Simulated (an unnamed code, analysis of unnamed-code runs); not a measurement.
# MgIn2S4 (Fd-3m), nudged elastic band: V_S hop (3.8 Å) (q = 0), part 2 of 3

Wanted: path and barrier of a jump of S in MgIn2S4 (Fd-3m) at charge 0. The case: V_S hop (3.8 Å), in a cell of 56 host atoms with 1 S taken out.

unnamed code; plane-wave PAW DFT, PBEsol; nudged elastic band between two relaxed defect structures.

So far: The starting structure; Relaxation of the start point, charge 0; Relaxation of the end point, charge 0.

**4. Nudged elastic band, charge 0**

3 movable images are laid between the ends on straight lines. Each image feels the true force across the path and a spring force along it. The highest image is set to climb to the top of the path.

This step: plane-wave PAW DFT, PBEsol; nudged elastic band between two relaxed defect structures.

File q0.neb/input.yaml:

```yaml
crystal:
  lattice:
    - [10.75817507, 0.0, 0.0]
    - [0.0, 10.75817507, 0.0]
    - [0.0, 0.0, 10.75817507]
  atoms:
    - { symbol: Mg, position: [0.0014196, 0.001254, 0.50045624] }
    - { symbol: Mg, position: [0.00037657, 0.49971401, -3.573e-05] }
    - { symbol: Mg, position: [0.49984598, 0.00111148, -0.00095859] }
    - { symbol: Mg, position: [0.50037455, 0.50105499, 0.50018396] }
    - { symbol: Mg, position: [0.24998057, 0.25023639, 0.75038519] }
    - { symbol: Mg, position: [0.24730408, 0.75003105, 0.25078382] }
    - { symbol: Mg, position: [0.7483966, 0.24748434, 0.25199414] }
    - { symbol: Mg, position: [0.74981006, 0.75018458, 0.75301616] }
    - { symbol: In, position: [0.12554848, 0.12623166, 0.12486639] }
    - { symbol: In, position: [0.12426023, 0.62506016, 0.62579496] }
    - { symbol: In, position: [0.62548759, 0.12380023, 0.62419303] }
    - { symbol: In, position: [0.62603929, 0.62697345, 0.12235449] }
    - { symbol: In, position: [0.37561555, 0.37545256, 0.12578584] }
    - { symbol: In, position: [0.37469454, 0.87542695, 0.62564328] }
    - { symbol: In, position: [0.87453339, 0.3754499, 0.62486235] }
    - { symbol: In, position: [0.87538428, 0.87693474, 0.12542347] }
    - { symbol: In, position: [0.37632811, 0.12415153, 0.3749732] }
    - { symbol: In, position: [0.37417487, 0.62514749, 0.876213] }
    - { symbol: In, position: [0.87569019, 0.12618534, 0.87483482] }
    - { symbol: In, position: [0.87648977, 0.62676438, 0.37461114] }
    - { symbol: In, position: [0.12464185, 0.37475429, 0.37555606] }
    - { symbol: In, position: [0.12507018, 0.87607313, 0.87505787] }
    - { symbol: In, position: [0.62468075, 0.37442393, 0.87566389] }
    - { symbol: In, position: [0.6248365, 0.86801787, 0.3753881] }
    - { symbol: S, position: [0.38280613, 0.11714004, 0.61765167] }
    - { symbol: S, position: [0.38451971, 0.6186469, 0.12151771] }
    - { symbol: S, position: [0.88262659, 0.11843631, 0.11786544] }
    - { symbol: S, position: [0.87892806, 0.6185665, 0.61616175] }
    - { symbol: S, position: [0.37002665, 0.36945413, 0.36813524] }
    - { symbol: S, position: [0.36777385, 0.86745723, 0.86778068] }
    - { symbol: S, position: [0.86718425, 0.36874464, 0.86721253] }
    - { symbol: S, position: [0.86799088, 0.86756494, 0.36819555] }
    - { symbol: S, position: [0.36847402, 0.13327811, 0.13258691] }
    - { symbol: S, position: [0.36907257, 0.63261289, 0.63121203] }
    - { symbol: S, position: [0.86780503, 0.13322374, 0.63201792] }
    - { symbol: S, position: [0.86682779, 0.63304696, 0.13344603] }
    - { symbol: S, position: [0.11765702, 0.11824622, 0.88285189] }
    - { symbol: S, position: [0.11603192, 0.61692622, 0.38328003] }
    - { symbol: S, position: [0.61788819, 0.11136671, 0.38248986] }
    - { symbol: S, position: [0.61686456, 0.61677693, 0.88348416] }
    - { symbol: S, position: [0.3824126, 0.38294358, 0.88375081] }
    - { symbol: S, position: [0.38283675, 0.87913354, 0.38252806] }
    - { symbol: S, position: [0.87868922, 0.38497731, 0.38200109] }
    - { symbol: S, position: [0.88249576, 0.88339073, 0.88360381] }
    - { symbol: S, position: [0.13323792, 0.36884256, 0.13309073] }
    - { symbol: S, position: [0.13257381, 0.86746677, 0.63248965] }
    - { symbol: S, position: [0.63221564, 0.36917152, 0.63036685] }
    - { symbol: S, position: [0.63235627, 0.86744115, 0.13232565] }
    - { symbol: S, position: [0.13369722, 0.13313438, 0.36741492] }
    - { symbol: S, position: [0.13225574, 0.63309446, 0.86788178] }
    - { symbol: S, position: [0.63300342, 0.13291254, 0.86676739] }
    - { symbol: S, position: [0.1165774, 0.3828878, 0.61787625] }
    - { symbol: S, position: [0.11700473, 0.88335083, 0.11782584] }
    - { symbol: S, position: [0.6184427, 0.38519209, 0.12160351] }
    - { symbol: S, position: [0.61779535, 0.87897154, 0.61745731] }
basis:
  ecutwfc: 420
  xc_grid: 2
hamiltonian:
  xc: pbesol
kpoints:
  mp_grid: { grid: [1, 1, 1] }
scf:
  occupations: { method: fixed }
  max_iter: 150
output:
  forces: true
neb:
  images: 3
  f_tol: 0.03
  climbing: true
  initial_path: linear
  max_iterations: 45
  order_check: false
  final_atoms:
    - { symbol: Mg, position: [0.00026273, 5.264e-05, 0.5002674] }
    - { symbol: Mg, position: [0.00286159, 0.49901059, 0.00101882] }
[... 1 atom line left out ...]
    - { symbol: Mg, position: [0.50085158, 0.49952401, 0.50280873] }
[... 2 atom lines left out ...]
    - { symbol: Mg, position: [0.74916168, 0.25095701, 0.24947334] }
[... 4 atom lines left out ...]
    - { symbol: In, position: [0.62479103, 0.62517938, 0.12422033] }
    - { symbol: In, position: [0.37728955, 0.37553898, 0.12473856] }
[... 6 atom lines left out ...]
    - { symbol: In, position: [0.87579148, 0.62511765, 0.37475575] }
[... 5 atom lines left out ...]
    - { symbol: S, position: [0.38341609, 0.61742872, 0.1180313] }
[... 2 atom lines left out ...]
    - { symbol: S, position: [0.37134255, 0.3680366, 0.36650363] }
[... 6 atom lines left out ...]
    - { symbol: S, position: [0.86634985, 0.62926025, 0.13182421] }
[... 3 atom lines left out ...]
    - { symbol: S, position: [0.61786541, 0.6172239, 0.88303018] }
[... 2 atom lines left out ...]
    - { symbol: S, position: [0.8807581, 0.38246026, 0.38063124] }
[... 4 atom lines left out ...]
    - { symbol: S, position: [0.63306091, 0.86529666, 0.13331142] }
[... 5 atom lines left out ...]
    - { symbol: S, position: [0.63241027, 0.62844273, 0.36592984] }
    - { symbol: S, position: [0.61719994, 0.88290169, 0.61745414] }
```

The run is started by

```bash
$ dft run input.yaml --threads 4 --pin off --max-ram 7536MiB --backend cpu --events-out ev --progress --plain --runs-dir out
```

Numbers of over 12 decimals in the logs are rounded to 6 here.

The program printed:

```text
[...]
Warning: neb: disabling space-group detection — the band's intermediate images generally break the endpoint symmetry, so no spatial operation reduces the k-mesh or symmetrises the density, except that a semilocal band can use its path's symmetry ahead of [...]
[...]
parallel-image band execution: 3 concurrent image workers
NEB image 0
Crystal: 55 atoms, lattice volume = 1245.133 Å³
Basis set: ecut = 420 eV, 24303 PW (Γ), exchange–correlation on 144×144×144 points (8 copies of the dense FFT grid, shifted against one another)
Bands: 292, of which v1, the nominal top of the filled ones, is band 237 counted from 1 (236 counted from 0)
Symmetry: 1 space group operations
k-points: 1
[...]
SCF iter   1: F=—  HF=-131178.668747 eV  |F-HF|=—  |Δ(HF+E_count)|=         —  Δρ=4.88e-3  dr2=6.83e-1  ethr=1.77e-3  ⟨swp⟩=5.0  Hψ=829  notcnv=0  defer=52
[...]
SCF iter   9: F=-131178.493972 eV  HF=-131178.493972 eV  |F-HF|=2.91e-9  |Δ(HF+E_count)|=   3.28e-8  Δρ=8.11e-7  dr2=1.79e-8  ethr=2.11e-11  ⟨swp⟩=4.0  Hψ=771  notcnv=0
SCF 1 converged in 9 iterations: F = -131178.493972 eV  dr2 = 1.79e-8
[...]
NSCF: frozen V_eff on 1 k-points
NEB image 4
SCF iter   1: F=—  HF=-131178.668925 eV  |F-HF|=—  |Δ(HF+E_count)|=         —  Δρ=4.88e-3  dr2=6.85e-1  ethr=1.77e-3  ⟨swp⟩=5.0  Hψ=829  notcnv=0  defer=52
[...]
SCF iter   9: F=-131178.493478 eV  HF=-131178.493478 eV  |F-HF|=2.62e-10  |Δ(HF+E_count)|=   1.47e-8  Δρ=6.40e-7  dr2=1.12e-8  ethr=2.11e-11  ⟨swp⟩=4.0  Hψ=812  notcnv=0
SCF 2 converged in 9 iterations: F = -131178.493478 eV  dr2 = 1.12e-8
[...]
NEB end point (image 0): max|allowed force component| = 5.317e-3 eV/Å (the criterion of neb.relax_end_points is 1.000e-2)
NEB end point (image 4): max|allowed force component| = 1.014e-2 eV/Å (the criterion of neb.relax_end_points is 1.000e-2)
NEB image 1
SCF iter   1: F=—  HF=-131176.620465 eV  |F-HF|=—  |Δ(HF+E_count)|=         —  Δρ=5.16e-3  dr2=7.75e-1  ethr=1.77e-3  ⟨swp⟩=5.0  Hψ=954  notcnv=0  defer=52
[...]
SCF iter   9: F=-131176.421334 eV  HF=-131176.421334 eV  |F-HF|=1.25e-8  |Δ(HF+E_count)|=   1.24e-7  Δρ=1.14e-6  dr2=3.71e-8  ethr=2.11e-11  ⟨swp⟩=4.0  Hψ=901  notcnv=0
SCF 3 converged in 9 iterations: F = -131176.421334 eV  dr2 = 3.71e-8
NEB image 2
SCF iter   1: F=—  HF=-131172.993561 eV  |F-HF|=—  |Δ(HF+E_count)|=         —  Δρ=5.37e-3  dr2=6.88e-1  ethr=1.77e-3  ⟨swp⟩=5.0  Hψ=954  notcnv=0  defer=53
[...]
SCF iter   9: F=-131172.804494 eV  HF=-131172.804494 eV  |F-HF|=9.17e-9  |Δ(HF+E_count)|=   2.09e-7  Δρ=1.44e-6  dr2=4.91e-8  ethr=2.11e-11  ⟨swp⟩=4.0  Hψ=975  notcnv=0
SCF 4 converged in 9 iterations: F = -131172.804494 eV  dr2 = 4.91e-8
NEB image 3
SCF iter   1: F=—  HF=-131176.604515 eV  |F-HF|=—  |Δ(HF+E_count)|=         —  Δρ=5.16e-3  dr2=7.80e-1  ethr=1.77e-3  ⟨swp⟩=5.0  Hψ=954  notcnv=0  defer=52
[...]
SCF iter   9: F=-131176.404154 eV  HF=-131176.404154 eV  |F-HF|=1.28e-8  |Δ(HF+E_count)|=   1.30e-7  Δρ=1.17e-6  dr2=3.82e-8  ethr=2.11e-11  ⟨swp⟩=4.0  Hψ=904  notcnv=0
SCF 5 converged in 9 iterations: F = -131176.404154 eV  dr2 = 3.82e-8
NEB iter   1: max|band force component| = 1.551e1 eV/Å  barrier→ = 5.6895 eV  barrier← = 5.6890 eV  Δτ_max = 0.2000 Å  (45 SCF iters)
NEB image 1
[...]
SCF iter   9: F=-131177.724728 eV  HF=-131177.724728 eV  |F-HF|=4.92e-9  |Δ(HF+E_count)|=   4.02e-8  Δρ=8.66e-7  dr2=1.77e-8  ethr=2.11e-11  ⟨swp⟩=4.0  Hψ=835  notcnv=0
SCF 6 converged in 9 iterations: F = -131177.724728 eV  dr2 = 1.77e-8
NEB image 2
[...]
SCF iter   9: F=-131176.350948 eV  HF=-131176.350948 eV  |F-HF|=6.98e-9  |Δ(HF+E_count)|=   1.18e-8  Δρ=8.31e-7  dr2=2.23e-8  ethr=2.11e-11  ⟨swp⟩=4.0  Hψ=828  notcnv=0
SCF 7 converged in 9 iterations: F = -131176.350948 eV  dr2 = 2.23e-8
NEB image 3
[...]
SCF iter   9: F=-131177.720926 eV  HF=-131177.720926 eV  |F-HF|=4.60e-9  |Δ(HF+E_count)|=   3.85e-8  Δρ=8.63e-7  dr2=1.75e-8  ethr=2.11e-11  ⟨swp⟩=4.0  Hψ=835  notcnv=0
SCF 8 converged in 9 iterations: F = -131177.720926 eV  dr2 = 1.75e-8
NEB iter   2: max|band force component| = 5.829e0 eV/Å  barrier→ = 2.1430 eV  barrier← = 2.1425 eV  Δτ_max = 0.2000 Å  (27 SCF iters)
NEB image 1
[...]
SCF iter   8: F=-131177.891526 eV  HF=-131177.891526 eV  |F-HF|=7.63e-9  |Δ(HF+E_count)|=   1.22e-7  Δρ=1.28e-6  dr2=4.82e-8  ethr=2.11e-11  ⟨swp⟩=4.0  Hψ=894  notcnv=0
SCF 9 converged in 8 iterations: F = -131177.891526 eV  dr2 = 4.82e-8
NEB image 2
[...]
SCF iter   9: F=-131177.220780 eV  HF=-131177.220780 eV  |F-HF|=1.25e-8  |Δ(HF+E_count)|=   9.84e-9  Δρ=7.14e-7  dr2=2.11e-8  ethr=2.11e-11  ⟨swp⟩=4.0  Hψ=792  notcnv=0
SCF 10 converged in 9 iterations: F = -131177.220780 eV  dr2 = 2.11e-8
NEB image 3
[...]
SCF iter   8: F=-131177.882961 eV  HF=-131177.882961 eV  |F-HF|=1.02e-8  |Δ(HF+E_count)|=   9.77e-8  Δρ=1.24e-6  dr2=4.82e-8  ethr=2.11e-11  ⟨swp⟩=4.0  Hψ=894  notcnv=0
SCF 11 converged in 8 iterations: F = -131177.882961 eV  dr2 = 4.82e-8
NEB iter   3: max|band force component| = 2.594e0 eV/Å  barrier→ = 1.2732 eV  barrier← = 1.2727 eV  Δτ_max = 0.0885 Å  (25 SCF iters)
[... from here on, the SCF cycles and remarks between the steps are left out ...]
NEB iter   4: max|band force component| = 1.084e0 eV/Å  barrier→ = 0.9139 eV  barrier← = 0.9134 eV  Δτ_max = 0.0814 Å  (24 SCF iters)
NEB iter   5: max|band force component| = 3.965e-1 eV/Å  barrier→ = 0.7953 eV  barrier← = 0.7948 eV  CI = image 2  Δτ_max = 0.0369 Å  (22 SCF iters)
NEB iter   6: max|band force component| = 1.719e-1 eV/Å  barrier→ = 0.7671 eV  barrier← = 0.7666 eV  CI = image 2  Δτ_max = 0.0432 Å  (21 SCF iters)
NEB iter   7: max|band force component| = 1.094e-1 eV/Å  barrier→ = 0.7549 eV  barrier← = 0.7544 eV  CI = image 2  Δτ_max = 0.0678 Å  (21 SCF iters)
NEB iter   8: max|band force component| = 8.715e-2 eV/Å  barrier→ = 0.7510 eV  barrier← = 0.7505 eV  CI = image 2  Δτ_max = 0.0797 Å  (21 SCF iters)
NEB iter   9: max|band force component| = 5.506e-2 eV/Å  barrier→ = 0.7481 eV  barrier← = 0.7477 eV  CI = image 2  Δτ_max = 0.1956 Å  (21 SCF iters)
NEB iter  10: max|band force component| = 1.134e-1 eV/Å  barrier→ = 0.7476 eV  barrier← = 0.7471 eV  CI = image 2  Δτ_max = 0.0290 Å  (23 SCF iters)
NEB iter  11: max|band force component| = 7.553e-2 eV/Å  barrier→ = 0.7472 eV  barrier← = 0.7467 eV  CI = image 2  Δτ_max = 0.1009 Å  (19 SCF iters)
NEB iter  12: max|band force component| = 4.825e-2 eV/Å  barrier→ = 0.7470 eV  barrier← = 0.7465 eV  CI = image 2  Δτ_max = 0.0350 Å  (20 SCF iters)
NEB image 1
[...]
SCF iter   6: F=-131178.118138 eV  HF=-131178.118138 eV  |F-HF|=2.71e-8  |Δ(HF+E_count)|=   9.13e-8  Δρ=1.53e-6  dr2=7.09e-8  ethr=2.11e-11  ⟨swp⟩=4.0  Hψ=899  notcnv=0
SCF 39 converged in 6 iterations: F = -131178.118138 eV  dr2 = 7.09e-8
NEB image 2
[...]
SCF iter   5: F=-131177.747101 eV  HF=-131177.747101 eV  |F-HF|=7.86e-9  |Δ(HF+E_count)|=   4.74e-8  Δρ=1.26e-6  dr2=3.90e-8  ethr=2.11e-11  ⟨swp⟩=4.0  Hψ=844  notcnv=0
SCF 40 converged in 5 iterations: F = -131177.747101 eV  dr2 = 3.90e-8
NEB image 3
[...]
SCF iter   7: F=-131178.117601 eV  HF=-131178.117601 eV  |F-HF|=2.53e-9  |Δ(HF+E_count)|=   1.92e-8  Δρ=7.40e-7  dr2=1.55e-8  ethr=2.11e-11  ⟨swp⟩=4.0  Hψ=803  notcnv=0
SCF 41 converged in 7 iterations: F = -131178.117601 eV  dr2 = 1.55e-8
NEB image 1
[...]
NEB image 3
[...]
NEB image 2
[...]
the band table was solved once a step of the walk had ended and its energy, with any forces and stress, was formed, with the checks that follow a solve (1309 applications of the Hamiltonian). They found nothing against the state; [...]
NEB iter  13: max|band force component| = 2.083e-2 eV/Å  barrier→ = 0.7469 eV  barrier← = 0.7464 eV  CI = image 2  Δτ_max = 0.0000 Å  (18 SCF iters)
SCF converged after 5 iterations
Free energy (F): -131177.747101 eV
[...]
Internal energy: -131177.747101 eV  (E = F + TS)
E sigma→0 (E₀):  -131177.747101 eV
Fermi energy:    7.128592 eV
[...]
--- Forces (eV/Å), atoms counted from 1 ---
  atom   1  Mg     0.00020652    -0.00086099     0.00011449
  atom   2  Mg     0.00080053     0.00004170     0.00111001
  [... 1 atom left out ...]
  atom   4  Mg     0.00008212    -0.00156322    -0.00065224
  [... 2 atoms left out ...]
  atom   7  Mg    -0.00028968     0.00133310     0.00152684
  [... 4 atoms left out ...]
  atom  12  In     0.00004024    -0.00269180     0.00192058
  atom  13  In    -0.00047535     0.00034497     0.00066535
  [... 6 atoms left out ...]
  atom  20  In     0.00119833    -0.00081506    -0.00042545
  [... 5 atoms left out ...]
  atom  26  S      0.00164157    -0.00270134     0.00309479
  [... 2 atoms left out ...]
  atom  29  S     -0.00517428    -0.00039702    -0.00264511
  [... 6 atoms left out ...]
  atom  36  S     -0.00145831    -0.00301257     0.00255213
  [... 6 atoms left out ...]
  atom  43  S      0.00519431     0.00275963     0.00039617
  [... 10 atoms left out ...]
  atom  54  S     -0.00045154     0.00210722    -0.00290209
  [... 1 atom left out ...]
  max |Σ_I F_I| component: 5.97e-5 eV/Å
--- Band table (eV) ---
[...]
this run last wrote the band of iteration 13 to <dir>
--- NEB band (5 images, 13 band iterations, 307 SCF iterations) ---
  forward barrier  = 0.746872 eV
  backward barrier = 0.746377 eV
  climbing image's point = of an order that was not read
  energies are F+E_penalty+E_count in eV, relative to image 0
  image     s (Å)  Δ vs image 0  max|band force component| (eV/Å)
      0    0.0000      0.000000                                 —
      1    1.2667      0.375835                          2.083e-2
  *   2    2.5333      0.746872                          5.249e-3
      3    3.8017      0.376372                          1.634e-2
      4    5.0703      0.000494                                 —
  climbing-image geometry (image 2):
  cell:  # Å, volume = 1245.1332 Å³
    - [10.75817507, 0.0, 0.0]
    - [0.0, 10.75817507, 0.0]
    - [0.0, 0.0, 10.75817507]
  atoms:
    - { symbol: Mg, position: [-0.002610, -0.003383, 0.501980] }
    - { symbol: Mg, position: [0.003106, 0.500533, -0.002323] }
    - { symbol: Mg, position: [0.496765, 0.000228, -0.000460] }
    - { symbol: Mg, position: [0.506998, 0.496714, 0.480495] }
    - { symbol: Mg, position: [0.252911, 0.248394, 0.753774] }
    - { symbol: Mg, position: [0.247178, 0.752688, 0.249878] }
    - { symbol: Mg, position: [0.743337, 0.269815, 0.253703] }
    - { symbol: Mg, position: [0.753516, 0.750834, 0.750177] }
    - { symbol: In, position: [0.123706, 0.130310, 0.123764] }
    - { symbol: In, position: [0.126575, 0.626635, 0.620065] }
    - { symbol: In, position: [0.625141, 0.125282, 0.625090] }
    - { symbol: In, position: [0.625134, 0.638003, 0.112398] }
    - { symbol: In, position: [0.364158, 0.385069, 0.134962] }
    - { symbol: In, position: [0.376286, 0.873215, 0.624981] }
    - { symbol: In, position: [0.877683, 0.376739, 0.632230] }
    - { symbol: In, position: [0.878821, 0.882226, 0.127014] }
    - { symbol: In, position: [0.372619, 0.118162, 0.373641] }
    - { symbol: In, position: [0.371475, 0.623366, 0.868131] }
    - { symbol: In, position: [0.874005, 0.125395, 0.877169] }
    - { symbol: In, position: [0.886061, 0.615423, 0.365329] }
    - { symbol: In, position: [0.125149, 0.363533, 0.386871] }
    - { symbol: In, position: [0.125156, 0.875940, 0.874452] }
    - { symbol: In, position: [0.619819, 0.373859, 0.862178] }
    - { symbol: In, position: [0.630477, 0.888151, 0.376531] }
    - { symbol: S, position: [0.383138, 0.115914, 0.617267] }
    - { symbol: S, position: [0.380370, 0.622948, 0.112856] }
    - { symbol: S, position: [0.876017, 0.126367, 0.120783] }
    - { symbol: S, position: [0.878205, 0.618223, 0.609539] }
    - { symbol: S, position: [0.358441, 0.360469, 0.372717] }
    - { symbol: S, position: [0.368458, 0.865313, 0.866378] }
    - { symbol: S, position: [0.861859, 0.368497, 0.874060] }
    - { symbol: S, position: [0.867567, 0.858448, 0.367880] }
    - { symbol: S, position: [0.372077, 0.140865, 0.132155] }
    - { symbol: S, position: [0.374278, 0.629604, 0.623984] }
    - { symbol: S, position: [0.867153, 0.133112, 0.634467] }
    - { symbol: S, position: [0.869900, 0.637525, 0.127434] }
    - { symbol: S, position: [0.116300, 0.118695, 0.883107] }
    - { symbol: S, position: [0.122883, 0.613350, 0.380800] }
    - { symbol: S, position: [0.617215, 0.124010, 0.380456] }
    - { symbol: S, position: [0.616939, 0.615250, 0.880841] }
    - { symbol: S, position: [0.382741, 0.382495, 0.891948] }
    - { symbol: S, position: [0.388426, 0.876332, 0.381887] }
    - { symbol: S, position: [0.891851, 0.377659, 0.389933] }
    - { symbol: S, position: [0.881847, 0.884006, 0.885069] }
    - { symbol: S, position: [0.127357, 0.369588, 0.137036] }
    - { symbol: S, position: [0.133994, 0.867292, 0.631693] }
    - { symbol: S, position: [0.633079, 0.369929, 0.626332] }
    - { symbol: S, position: [0.633345, 0.869552, 0.135118] }
    - { symbol: S, position: [0.131628, 0.122426, 0.366935] }
    - { symbol: S, position: [0.130920, 0.632737, 0.861763] }
    - { symbol: S, position: [0.630908, 0.133076, 0.869526] }
    - { symbol: S, position: [0.118674, 0.383456, 0.627976] }
    - { symbol: S, position: [0.119377, 0.888616, 0.117660] }
    - { symbol: S, position: [0.625146, 0.475017, 0.275281] }
    - { symbol: S, position: [0.619378, 0.880851, 0.617325] }
```

It took 2.6 min on 4 threads of Intel Xeon 6975P-C (Granite Rapids), shared host; peak memory 3.4 GiB; 7.8 min of CPU time.

Reading the cycles: dr2 is the Hartree energy of the density residual (eV), the measure of convergence; HF is the Harris–Foulkes estimate of the energy, which meets the free energy F at convergence.

Images along the path:

| image | path (Å) | energy (eV) | S54: x, y, z (Å) |
| --- | --- | --- | --- |
| 0 | 0.000 | 0.0000 | 6.653, 4.144, 1.308 |
| 1 | 1.267 | 0.3758 | 6.528, 4.543, 2.226 |
| 2 | 2.533 | 0.7469 | 6.725, 5.110, 2.962 |
| 3 | 3.802 | 0.3764 | 6.919, 5.870, 3.540 |
| 4 | 5.070 | 0.0005 | 6.804, 6.761, 3.937 |

Numbers from this step:

| Quantity | Value |
| --- | --- |
| free energy | -131177.7471 eV |
| barrier forward | 0.7469 eV |
| barrier backward | 0.7464 eV |
| end less start | 4.94e-4 eV |
| hop length | 3.712 Å |

Track of the atom that was set to move:

| image | x (Å) | y (Å) | z (Å) | nearest neighbour | distance (Å) |
| --- | --- | --- | --- | --- | --- |
| 0 | 6.653 | 4.144 | 1.308 | Mg | 2.473 |
| 1 | 6.528 | 4.543 | 2.226 | Mg | 2.465 |
| 2 | 6.725 | 5.11 | 2.962 | In | 2.479 |
| 3 | 6.919 | 5.87 | 3.54 | Mg | 2.462 |
| 4 | 6.804 | 6.761 | 3.937 | Mg | 2.469 |

The band met its tolerance of 0.03 eV/Å after 13 iterations, with image 2 on top (the start counts as 0). S54, which moves farthest between the ends, has 1 Mg at 2.47 Å and 3 In at 2.60 to 2.65 Å nearest at the start and 1 In at 2.48 Å and 2 Mg at 2.56 Å at the top. In at least one step between neighbouring images a covalent bond changes partner or an atom goes far. The images sample such a step coarsely, so the top may lie higher.

(Part 2 of 3 ends here.)

[Logs are printed without paths, hosts, clocks, repeated set-up lines and the standing remarks that a program may print on its own settings, such as how far it seeks lower states.]

[Hosts, paths, dates, database ids (printed as entryN), source tags and the programs' standing remarks are cut or masked in the printed files.]
